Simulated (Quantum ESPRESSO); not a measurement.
**Bands by layer and vacuum level of trilayer T-ZrS2**

Aim: the bands that angle-resolved photoemission would see on trilayer T-ZrS2, and the vacuum level.

Method: DFT, PBEsol, plane waves, ultrasoft GBRV pseudopotentials, scalar-relativistic, in the first sound run; inputs show where later runs differ, in Quantum ESPRESSO 7.5.

Most raw output is cut from this account.

### 1. Set-up

The cell holds 9 atoms: 6 S and 3 Zr. Cell: a = 3.630 Å, b = 3.630 Å, c = 29.616 Å, α = 90.0°, β = 90.0°, γ = 120.0°. It derives from ZrS2. How the cell was made: sheets cut from a layered crystal; 3 sheets. Regions: L1, 1 atom (1 S); L2, 1 atom (1 Zr); L3, 1 atom (1 S); mid, 1 atom (1 Zr); rest, 5 atoms (4 S and 1 Zr). Vacuum lies along c.

### 2. Relaxing the atoms

The cut or typed positions aren't at rest, and spectra shift with geometry, so the relaxation comes first. A dispersion term is on, which sets the spacing of the sheets.

relax.in reads:

```
&control
  calculation = 'relax'
  prefix = 'pes'
  outdir = './tmp'
  pseudo_dir = './pp'
  tprnfor = .true.
  nstep = 45
  forc_conv_thr = 0.00117
/
&system
  ibrav = 0
  nat = 9
  ntyp = 2
  ecutwfc = 40.0
  ecutrho = 200.0
  occupations = 'smearing'
  nbnd = 45
  smearing = 'fd'
  degauss = 0.00147
  vdw_corr = 'dft-d3'
  dftd3_version = 4
/
&electrons
  conv_thr = 5.4e-08
  mixing_beta = 0.3
  electron_maxstep = 120
  mixing_mode = 'local-TF'
/
&ions
/
ATOMIC_SPECIES
S 32.0600 s_pbesol_v1.4.uspp.F.UPF
Zr 91.2240 zr_pbesol_v1.uspp.F.UPF
CELL_PARAMETERS angstrom
 3.629999041 0.000000000 0.000000000
 -1.814999520 3.143671385 0.000000000
 0.000000000 0.000000000 29.615640000
ATOMIC_POSITIONS crystal
S 0.333333333 0.666666667 0.746755431
Zr 0.000000000 0.000000000 0.697530764
S 0.666666667 0.333333333 0.648306098
S 0.333333333 0.666666667 0.549224666
Zr 0.000000000 0.000000000 0.500000000
S 0.666666667 0.333333333 0.450775334
S 0.333333333 0.666666667 0.351693902
Zr 0.000000000 0.000000000 0.302469236
S 0.666666667 0.333333333 0.253244569
K_POINTS automatic
6 6 1 0 0 0
```

Started as:

```console
> OMP_NUM_THREADS=1 mpirun -n 4 pw.x -nk 4 -in relax.in > relax.out
```

Elapsed: 8.5 min, on 4 MPI ranks of Intel Xeon Platinum 8488C (Sapphire Rapids), shared host; 34 min of CPU time.

The steps of the relaxation:

```tsv
step	energy less that of the first step (eV)	largest force (eV/Å)
1	0.0000	0.1643
2	-0.0016	0.1387
3	-0.0029	0.1108
4	-0.0043	0.0741
5	-0.0055	0.0744
6	-0.0062	0.1057
7	-0.0072	0.1296
8	-0.0089	0.1548
9	-0.0118	0.1822
10	-0.0162	0.2096
11	-0.0229	0.2318
12	-0.0328	0.2539
13	-0.0442	0.2458
14	-0.0510	0.1865
15	-0.0546	0.1262
16	-0.0562	0.0884
17	-0.0575	0.0269
```

The atoms that moved most (Å):

```tsv
atom	dx	dy	dz	length
S9	0.000	0.000	0.322	0.322
S1	0.000	0.000	-0.322	0.322
Zr8	0.000	0.000	0.304	0.304
Zr2	0.000	0.000	-0.304	0.304
S3	0.000	0.000	-0.287	0.287
S7	0.000	0.000	0.287	0.287
S6	0.000	0.000	0.017	0.017
S4	0.000	0.000	-0.017	0.017
```

A gap read on the k-mesh alone can miss the band edges.

Numbers from this step:

```
free energy       : -6022.9235 eV
Fermi energy      : 2.188 eV
gap on the k-mesh : 0.8947 eV
```

The relaxation ends 6.4 meV an atom lower, with a largest force of 0.027 eV/Å.

### 3. Self-consistent run

The self-consistent run comes first.

scf.in reads:

```
&control
  calculation = 'scf'
  prefix = 'pes'
  outdir = './tmp'
  pseudo_dir = './pp'
  tprnfor = .true.
/
&system
  ibrav = 0
  nat = 9
  ntyp = 2
  ecutwfc = 40.0
  ecutrho = 200.0
  occupations = 'smearing'
  nbnd = 48
  smearing = 'fd'
  degauss = 0.00147
/
&electrons
  conv_thr = 5.4e-08
  mixing_beta = 0.3
  electron_maxstep = 120
  mixing_mode = 'local-TF'
/
ATOMIC_SPECIES
S 32.0600 s_pbesol_v1.4.uspp.F.UPF
Zr 91.2240 zr_pbesol_v1.uspp.F.UPF
CELL_PARAMETERS angstrom
 3.629999010 0.000000000 0.000000000
 -1.814999510 3.143669900 0.000000000
 0.000000000 0.000000000 29.615640980
ATOMIC_POSITIONS crystal
S 0.333333330 0.666666670 0.735893160
Zr 0.000000000 0.000000000 0.687253600
S 0.666666670 0.333333330 0.638602420
S 0.333333330 0.666666670 0.548648160
Zr 0.000000000 0.000000000 0.500000000
S 0.666666670 0.333333330 0.451351840
S 0.333333330 0.666666670 0.361397580
Zr 0.000000000 0.000000000 0.312746400
S 0.666666670 0.333333330 0.264106840
K_POINTS automatic
12 12 1 0 0 0
```

Started as:

```console
> OMP_NUM_THREADS=1 mpirun -n 4 pw.x -nk 4 -in scf.in > scf.out
```

The job ended after 90 s (4 MPI ranks; 6 min of CPU time).

Numbers from this step:

| Item | Value |
| --- | --- |
| free energy | -6020.4539 eV |
| Fermi energy | 2.221 eV |
| gap on the k-mesh | 0.8636 eV |

### 4. Planar potential and vacuum level

pp.x writes the bare plus Hartree potential and average.x takes its planar mean, whose flat part in the vacuum is the vacuum level.

pp.in reads:

```
&inputpp
  prefix = 'pes'
  outdir = './tmp'
  filplot = 'v.dat'
  plot_num = 11
/
```

average.in reads:

```
1
v.dat
1.0
400
3
3.779
```

Started as:

```console
> OMP_NUM_THREADS=1 pp.x -in pp.in > pp.out
> OMP_NUM_THREADS=1 average.x < average.in > average.out
```

The job ended after 3.5 s (1 MPI rank).

Numbers from this step:

```
ionisation potential, upper face                                    : 6.276 eV
upper vacuum level less the lowest empty level (Kohn–Sham affinity) : 5.413 eV
ionisation potential, lower face                                    : 6.276 eV
```

The planar mean, electrostatic potential oscillates, so the rows of the table below give means over windows of 1 Å about each position, cut where the curve ends. Its maxima inside the range that stand out by 2 % of the span (Å: eV): 8.4: -5.91, 10.1: -5.98, 12.1: 5.11, 14.0: -5.96, 15.6: -5.96, 17.5: 5.11, 19.5: -5.98, 21.2: -5.91. Its minima: 7.9: -9.45, 9.3: -20.4, 10.7: -9.52, 13.4: -9.51, 14.8: -20.4, 16.2: -9.51, 19.0: -9.52, 20.4: -20.4, 21.7: -9.45.

From the valence-band maximum. Table of planar mean, electrostatic potential by z; means over each step:

z (Å), planar mean, electrostatic potential (eV) and a bar from the least value:
```
        0        6.3 ##############################
        1        6.3 ##############################
        2        6.3 ##############################
        3        6.3 ##############################
        4        6.3 ##############################
        5        6.3 ##############################
        6        6.1 ##############################
        7        2.1 ########################
        8       -7.7 ###########
        9      -15.0 #
       10       -9.3 #########
       11       -4.8 ###############
       12        4.5 ############################
       13       -3.9 ################
       14       -8.7 ##########
       15      -15.7 
       16       -7.8 ###########
       17        1.2 #######################
       18        2.8 #########################
       19       -7.7 ###########
       20      -13.9 ##
       21      -10.1 ########
       22       -5.7 ##############
       23        5.0 ############################
       24        6.2 ##############################
       25        6.3 ##############################
       26        6.3 ##############################
       27        6.3 ##############################
       28        6.3 ##############################
       29        6.3 ##############################
```

### 5. Bands by layer

The bands are solved at chosen points on the fixed potential, and their plane-wave coefficients give each state's share by layer.

bands.in, as its differences from scf.in of step 3:

```diff
@@ -1,3 +1,3 @@
 &control
-  calculation = 'scf'
+  calculation = 'bands'
   prefix = 'pes'
@@ -5,3 +5,3 @@
   pseudo_dir = './pp'
-  tprnfor = .true.
+  verbosity = 'high'
 /
@@ -23,2 +23,3 @@
   mixing_mode = 'local-TF'
+  diago_full_acc = .true.
 /
@@ -41,3 +42,12 @@
 S 0.666666670 0.333333330 0.264106840
-K_POINTS automatic
-12 12 1 0 0 0
+K_POINTS crystal
+48
+ 0.33333333 0.33333333 0.00000000 1
+ 0.31666667 0.31666667 0.00000000 1
+ 0.30000000 0.30000000 0.00000000 1
+ 0.28333333 0.28333333 0.00000000 1
+ 0.26666667 0.26666667 0.00000000 1
+ 0.25000000 0.25000000 0.00000000 1
+ ! [... 40 more points ...]
+ 0.36666667 0.26666667 0.00000000 1
+ 0.35000000 0.30000000 0.00000000 1
```

Started as:

```console
> OMP_NUM_THREADS=1 mpirun -n 4 pw.x -nk 4 -in bands.in > bands.out
```

Elapsed: 1.8 min, on 4 MPI ranks.

A(k,E), total over k along the path and E. Zero: valence-band maximum.

Ten even steps from '0' (0.1 eV⁻¹) to '9' (8.1 eV⁻¹), each cell a mean:
```
001234434431012343210000000000
001122110000000000011233321000
555444443100000123467776788765
654432113443333446642111112356
555556664333333552100000000245
011233456898788642100000014310
000000000113432223444433431000
000000000001110000001122100000
000000001225753211000000000000
000002443588688654322111100000
112444236752224656666666532111
666323555312122331234433565566
998888652111111134334555568999
235765566667776667877888876632
665446765665456655654334444466
987776433222222233454221123589
112211122222222222224432234421
000000000001110000000123321000
000000000000000000000000000000
000000000000000000000000000000
000000000000000000000000000000
000000000000000000000000000000
```
Columns: k along the path (Å⁻¹) from 0 to 2.73; rows upwards: E (eV) from -7.26 to 4.67.

A(k,E), top over k along the path and E. Zero: valence-band maximum.

Values in eV⁻¹, 12 rows by 16 columns, each cell a mean:
```
0.15 0.32 0.59 0.62 0.53 0.38 0.13 0.24 0.53 0.48 0.22 0.27 0.39 0.28 0.19 0.15
1.27 1.09 0.81 0.69 0.61 0.34 0.18 0.24 0.48 0.91 1.26 1.29 1.24 1.33 1.38 1.31
0.83 0.96 1.11 1.15 1.18 1.06 0.75 0.90 0.96 0.55 0.19 0.11 0.10 0.14 0.52 0.79
0.09 0.10 0.14 0.20 0.28 0.67 1.17 0.94 0.62 0.62 0.59 0.55 0.53 0.56 0.27 0.09
0.05 0.05 0.07 0.11 0.22 0.37 0.82 0.56 0.28 0.20 0.14 0.14 0.16 0.09 0.06 0.05
0.13 0.27 0.52 0.57 0.85 1.13 0.66 0.94 1.02 0.91 0.84 0.74 0.69 0.45 0.24 0.13
1.46 1.17 0.96 0.96 0.70 0.30 0.30 0.28 0.50 0.46 0.52 0.71 0.72 1.02 1.26 1.46
0.74 1.03 1.07 1.17 1.04 1.12 1.17 1.16 1.06 1.26 1.29 1.20 1.29 1.18 1.00 0.75
1.10 0.96 0.91 0.76 0.77 0.62 0.53 0.56 0.71 0.75 0.74 0.49 0.29 0.40 0.80 1.08
0.07 0.08 0.07 0.07 0.09 0.16 0.20 0.18 0.13 0.08 0.12 0.35 0.47 0.44 0.20 0.08
0.02 0.02 0.02 0.02 0.02 0.02 0.03 0.03 0.02 0.02 0.02 0.03 0.04 0.03 0.03 0.02
0.01 0.01 0.01 0.01 0.01 0.01 0.01 0.01 0.01 0.01 0.01 0.01 0.01 0.01 0.01 0.01
```
Columns: k along the path (Å⁻¹) from 0 to 2.73; rows upwards: E (eV) from -7.26 to 4.67.

A(k,E), middle over k along the path and E. Zero: valence-band maximum.

Ten even steps from '_' (0.01 eV⁻¹) to '@' (2.76 eV⁻¹), each cell a mean:
```
____....::----::------......::----::::..____________________
____....::::....______________________....::------::..______
==++++====--==--::..__________..::::--++**####**##%%%%##++==
**++==----::....::----::::::------++**==::............--++**
++++++++==++++++==--::::::::--====::..________________::====
__....::----====**%%%%%%####%%++--::..____________..----..__
__________________....--==--::..::--====----::::----..______
______________________......____________....::::..__________
________________..::::==**++--::....________________________
__________..::--::--**##**####==----::::::........__________
......------::::++**==......==++++++++============--::......
++++++--::--==++==--..........----..::--==------==++====++++
##******##**++==::..__......__..--==----====++++++******####
..::==**++++++******++************####************++**++--..
======----==++====++++++++++++++====++--::::::------::--====
@@%%******++==--::..............::::--====::::..::::--==##@@
....::::::....::::::..........::::::::::----::..::--====::..
______________________........____________..------::..______
____________________________________________________________
____________________________________________________________
____________________________________________________________
____________________________________________________________
```
Columns: k along the path (Å⁻¹) from 0 to 2.73; rows upwards: E (eV) from -7.26 to 4.67.

Peaks of A(k,E) at the labelled points: for each region the eleven nearest the zero at most, each over 6 % of that point's highest, and the highest may be left out; weight and spread sum the levels within three half widths or 0.3 eV, so near peaks share levels. Peaks of the spectral function, the first 40 of 71 rows:

```tsv
point	weight on	E (eV)	A (1/eV)	weight near the peak	rms spread of levels (eV)
K	total	-3.68	11.77	8	0.129
K	total	-2.02	10.63	8	0.145
K	total	2.26	6.226	3	0.053
K	total	3.06	8.455	6	0.132
K	top	-3.46	2.791	1.743	0.152
K	top	-2	2.516	1.788	0.141
K	top	2.26	1.659	0.781	0.046
K	top	3.06	2.469	1.572	0.117
K	middle	-3.7	4.337	2.337	0.081
K	middle	-3.18	1.299	0.543	0.137
K	middle	-2.12	2.88	2.007	0.144
K	middle	-1.86	2.492	2.455	0.252
K	middle	-1.46	1.349	1.253	0.186
K	middle	2.26	1.919	0.979	0.065
K	middle	2.9	2.529	1.819	0.156
K	middle	3.2	2.191	1.819	0.156
Γ	total	-4.64	2.456	1	0
Γ	total	-4.14	2.631	1	0
Γ	total	-3.5	2.987	1	0
Γ	total	-2.86	12.6	6	0.027
Γ	total	-1.72	2.602	1	0
Γ	total	-0.88	2.972	1	0
Γ	total	-0.12	11.9	7	0.089
Γ	total	1.5	12.75	6	0.022
Γ	total	2.56	4.789	3	0.115
Γ	top	-4.64	0.379	0.135	0
Γ	top	-4.14	0.781	0.321	0
Γ	top	-3.52	0.713	0.243	0
Γ	top	-2.86	2.873	1.349	0.021
Γ	top	-1.72	0.545	0.207	0
Γ	top	-0.88	0.757	0.283	0
Γ	top	-0.12	2.261	1.228	0.075
Γ	top	1.5	3.353	1.581	0.019
Γ	top	2.54	1.048	0.602	0.101
Γ	middle	-4.64	0.897	0.396	0
Γ	middle	-3.5	0.98	0.34	0
Γ	middle	-2.88	4.054	1.945	0.029
Γ	middle	-1.72	0.731	0.281	0
Γ	middle	-0.24	3.32	2.228	0.107
Γ	middle	-0.1	3.259	2.228	0.107
```

States with weight above 0.08 nearest the zero at K of the zone, within the window kept, -4.7 to 4.8 eV (levels that the program groups as degenerate share a row):

```tsv
E (eV)	weight, total	weight, top	weight, middle
-2.13	2.00	0.43	0.66
-2.12	1.00	0.20	0.41
-1.98	2.00	0.61	0.13
-1.83	2.00	0.29	0.77
-1.74	1.00	0.26	0.04
-1.44	1.00	0.11	0.45
2.19	1.00	0.18	0.52
2.27	1.00	0.39	0.00
2.32	1.00	0.21	0.46
2.89	2.00	0.37	0.95
```

States with weight above 0.08 nearest the zero at Γ of the zone, within the window kept, -4.7 to 4.8 eV (levels that the program groups as degenerate share a row):

```tsv
E (eV)	weight, total	weight, top	weight, middle
-1.72	1.00	0.21	0.28
-0.88	1.00	0.28	0.07
-0.28	2.00	0.21	1.13
-0.15	2.00	0.54	0.00
-0.07	2.00	0.33	0.72
-0.04	1.00	0.15	0.38
1.48	2.00	0.33	1.16
1.51	2.00	0.79	0.00
1.53	2.00	0.47	0.82
2.39	1.00	0.20	0.34
```

States with weight above 0.08 nearest the zero at M of the zone, within the window kept, -4.7 to 4.8 eV (levels that the program groups as degenerate share a row):

```tsv
E (eV)	weight, total	weight, top	weight, middle
-2.30	1.00	0.13	0.33
-1.87	1.00	0.24	0.29
-1.31	1.00	0.29	0.07
-1.30	1.00	0.15	0.49
-1.09	1.00	0.28	0.01
-0.94	1.00	0.15	0.43
-0.79	1.00	0.16	0.37
0.86	1.00	0.19	0.43
0.95	1.00	0.32	0.02
0.99	1.00	0.15	0.42
```

### 6. With spin–orbit coupling: self-consistent run

This step: DFT, PBEsol, plane waves, norm-conserving PseudoDojo pseudopotentials, with spin-orbit coupling (Quantum ESPRESSO 7.5).

Spin–orbit coupling splits and shifts levels of heavy atoms, so the bands are solved again with spinors.

Changes to scf.in since step 3:

```diff
@@ -11,8 +11,10 @@
   ntyp = 2
-  ecutwfc = 40.0
-  ecutrho = 200.0
+  ecutwfc = 66.0
+  ecutrho = 264.0
   occupations = 'smearing'
-  nbnd = 48
+  nbnd = 96
   smearing = 'fd'
   degauss = 0.00147
+  noncolin = .true.
+  lspinorb = .true.
 /
@@ -25,4 +27,4 @@
 ATOMIC_SPECIES
-S 32.0600 s_pbesol_v1.4.uspp.F.UPF
-Zr 91.2240 zr_pbesol_v1.uspp.F.UPF
+S 32.0600 S.upf
+Zr 91.2240 Zr.upf
 CELL_PARAMETERS angstrom
```

Started as:

```console
> OMP_NUM_THREADS=1 mpirun -n 4 pw.x -nk 4 -in scf.in > scf.out
```

Elapsed: 12 min, on 4 MPI ranks; 50 min of CPU time.

Numbers from this step:

* free energy: -5943.1031 eV
* Fermi energy: 2.223 eV
* gap on the k-mesh: 0.8525 eV

### 7. With spin–orbit coupling: planar potential

pp.in is that of step 4.

average.in is that of step 4.

Started as:

```console
> OMP_NUM_THREADS=1 pp.x -in pp.in > pp.out
> OMP_NUM_THREADS=1 average.x < average.in > average.out
```

Wall time 3.1 s (1 MPI rank).

Numbers from this step:

| Item | Value |
| --- | --- |
| ionisation potential, upper face | 6.267 eV |
| upper vacuum level less the lowest empty level (Kohn–Sham affinity) | 5.414 eV |
| ionisation potential, lower face | 6.267 eV |

The planar mean, electrostatic potential oscillates, so the rows of the table below give means over windows of 1 Å about each position, cut where the curve ends. Its maxima inside the range that stand out by 2 % of the span (Å: eV): 8.4: -5.79, 10.1: -5.85, 12.1: 5.11, 14.0: -5.83, 15.6: -5.83, 17.5: 5.11, 19.5: -5.85, 21.2: -5.79. Its minima: 7.8: -9.63, 9.3: -20.6, 10.7: -9.71, 13.4: -9.70, 14.8: -20.6, 16.2: -9.70, 19.0: -9.71, 20.4: -20.6, 21.8: -9.63.

From the valence-band maximum. Table of planar mean, electrostatic potential by z; means over each step:

```tsv
z (Å)	planar mean, electrostatic potential (eV)
0	6.27
1	6.27
2	6.27
3	6.27
4	6.27
5	6.26
6	6.09
7	2.19
8	-7.73
9	-14.9
10	-8.98
11	-4.76
12	4.51
13	-3.88
14	-8.46
15	-15.6
16	-7.81
17	1.23
18	2.85
19	-7.63
20	-13.7
21	-9.82
22	-5.70
23	4.97
24	6.21
25	6.26
26	6.27
27	6.27
28	6.27
29	6.27
```

### 8. With spin–orbit coupling

Changes to bands.in since step 5:

```diff
@@ -11,8 +11,10 @@
   ntyp = 2
-  ecutwfc = 40.0
-  ecutrho = 200.0
+  ecutwfc = 66.0
+  ecutrho = 264.0
   occupations = 'smearing'
-  nbnd = 48
+  nbnd = 96
   smearing = 'fd'
   degauss = 0.00147
+  noncolin = .true.
+  lspinorb = .true.
 /
@@ -26,4 +28,4 @@
 ATOMIC_SPECIES
-S 32.0600 s_pbesol_v1.4.uspp.F.UPF
-Zr 91.2240 zr_pbesol_v1.uspp.F.UPF
+S 32.0600 S.upf
+Zr 91.2240 Zr.upf
 CELL_PARAMETERS angstrom
@@ -43,3 +45,3 @@
 K_POINTS crystal
-48
+61
  0.33333333 0.33333333 0.00000000 1
@@ -50,4 +52,4 @@
  0.25000000 0.25000000 0.00000000 1
- ! [... 40 more points ...]
- 0.36666667 0.26666667 0.00000000 1
- 0.35000000 0.30000000 0.00000000 1
+ ! [... 53 more points ...]
+ 0.34166667 0.31666667 0.00000000 1
+ 0.33333333 0.33333333 0.00000000 1
```

Started as:

```console
> OMP_NUM_THREADS=1 mpirun -n 4 pw.x -nk 4 -in bands.in > bands.out
```

Wall time 17 min (4 MPI ranks).

The run was cut off at its time limit.

### 9. What came out

```json
{"ionisation potential": "6.28 eV", "electron affinity (Kohn–Sham)": "5.41 eV"}
```

What this shows: The valence top of trilayer T-ZrS2 lies 6.28 eV below the vacuum and the lowest empty level 5.41 eV without spin–orbit coupling (6.27 and 5.41 eV with it). The gap on the path is indirect, from a point between K and Γ to M. The in-plane lattice is the parent's, not this functional's own, and band edges are sensitive to such strain. The affinity uses the Kohn–Sham gap, which is too small, so the true affinity is lower and the true ionisation potential usually higher.

[Logs are printed without paths, hosts, clocks, repeated set-up lines and the standing remarks that a program may print on its own settings, such as how far it seeks lower states.]

[Hosts, paths, dates, database ids (printed as entryN), source tags and the programs' standing remarks are cut or masked in the printed files.]

[Maps of the electrostatic potential energy from the unnamed code leave out the sawtooth potential of an applied field or a dipole correction, so their vacuum need not be flat; work functions include it.]
